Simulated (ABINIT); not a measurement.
## AlN: shift of the fundamental gap against temperature, fitted and tested on a withheld row

System: AlN, 1 Al and 1 N in the cell, space group Fm-3m. Cell as run: a = 2.877, b = 2.877, c = 2.877 Å, angles 60.0, 60.0, 60.0°, 2 atoms. From the study “Zero-point renormalisation of the gap of AlN by perturbation theory”.

Method: DFT LDA, scalar-relativistic, plane waves, PseudoDojo norm-conserving pseudopotentials (ABINIT 10.8.3). Settings shared by all rows: cutoff 42 Ha, 24×24×24 k-mesh, fixed occupations, 4×4×4 q-mesh, fine mesh 24×24×24, 14 bands, sternheimer 1, zcut 0.01 eV, froehlich correction on. The Fröhlich pole makes the plain sum converge as a + b/N at large N. The last two meshes, N = 16 and 24, extrapolate to a = -325 meV, against -343 meV with the analytic term on the densest mesh; coarser meshes do not yet follow the law. Without the analytic Fröhlich term at the zone centre the densest mesh gives -259 meV against -343 meV with it. The difference is the size of the analytic term on this mesh.

Non-adiabatic Allen-Heine-Cardona theory, fixed cell.

Results; the value marked ? is withheld:

| temperature (K) | shift of the fundamental gap (meV) |
| --- | --- |
| 0 | -343 |
| 100 | -345 |
| 200 | ? |
| 300 | -376 |
| 400 | -408 |
| 500 | -450 |
| 600 | -498 |
| 700 | -550 |
| 800 | -605 |

Q: Choose a law, fit it, and give the withheld shift of the fundamental gap (temperature = 200 K).

**Law.** In a one-oscillator model the gap shift follows the Bose–Einstein number n = 1/(exp(Θ/T) − 1). A scan over Θ on the fitted rows gives the least misfit at Θ = 900 K, and the rest is a straight line in n. In symbols, ΔE = c0 + c1 n, with shift of the fundamental gap in meV.

**Fit.** Least squares on 8 rows: the means are 0.189799 for n and -446.875 for the value; the sums about the means are Sxx = 0.227227 and Sxy = -122.412. So c1 = Sxy/Sxx = -538.72 and c0 = -446.875 − c1 × 0.189799 = -344.63.

| temperature (K) | n | computed | fit | computed − fit |
| --- | --- | --- | --- | --- |
| 0 | 0 | -343 | -344.6 | 1.6 |
| 100 | 1.234e-4 | -345 | -344.7 | -0.3 |
| 300 | 0.052396 | -376 | -372.9 | -3.1 |
| 400 | 0.11782 | -408 | -408.1 | 0.1 |
| 500 | 0.19803 | -450 | -451.3 | 1.3 |
| 600 | 0.28722 | -498 | -499.4 | 1.4 |
| 700 | 0.38208 | -550 | -550.5 | 0.5 |
| 800 | 0.48072 | -605 | -603.6 | -1.4 |

An adiabatic single oscillator would have c0 = c1/2 = -269 meV; the fit has c0 = -345 meV. The two need not agree: several modes take part, and in a polar crystal a non-adiabatic part adds to the shift at all temperatures.

**Prediction.** At temperature = 200 K, n = 0.011234, so the law predicts -350.7 meV. The computed value is -355 meV, 4.3 below the prediction (1.2 % of it). The row lies between fitted rows, so this is an interpolation. The miss is 2.8 times the rms residual of the fit, 1.5.

Measured cost of this study's runs, whether or not they are used above (ABINIT, LDA, AlN, 2 atoms, cutoff 42 Ha, q-mesh 4×4×4), all on 4 MPI ranks of Intel Xeon at 2.70GHz, shared host:

| run | k-mesh | dense mesh | wall time |
| --- | --- | --- | --- |
| phonons and first-order potentials by linear response | 8×8×8 | – | 13 min |
| electron-phonon self-energy | 24×24×24 | 24×24×24 | 2.4 min |

Each time is that of one step. Some steps read the files of earlier runs, which need not all be listed here.

[Hosts, paths, dates, database ids (printed as entryN), source tags and the programs' standing remarks are cut or masked in the printed files.]
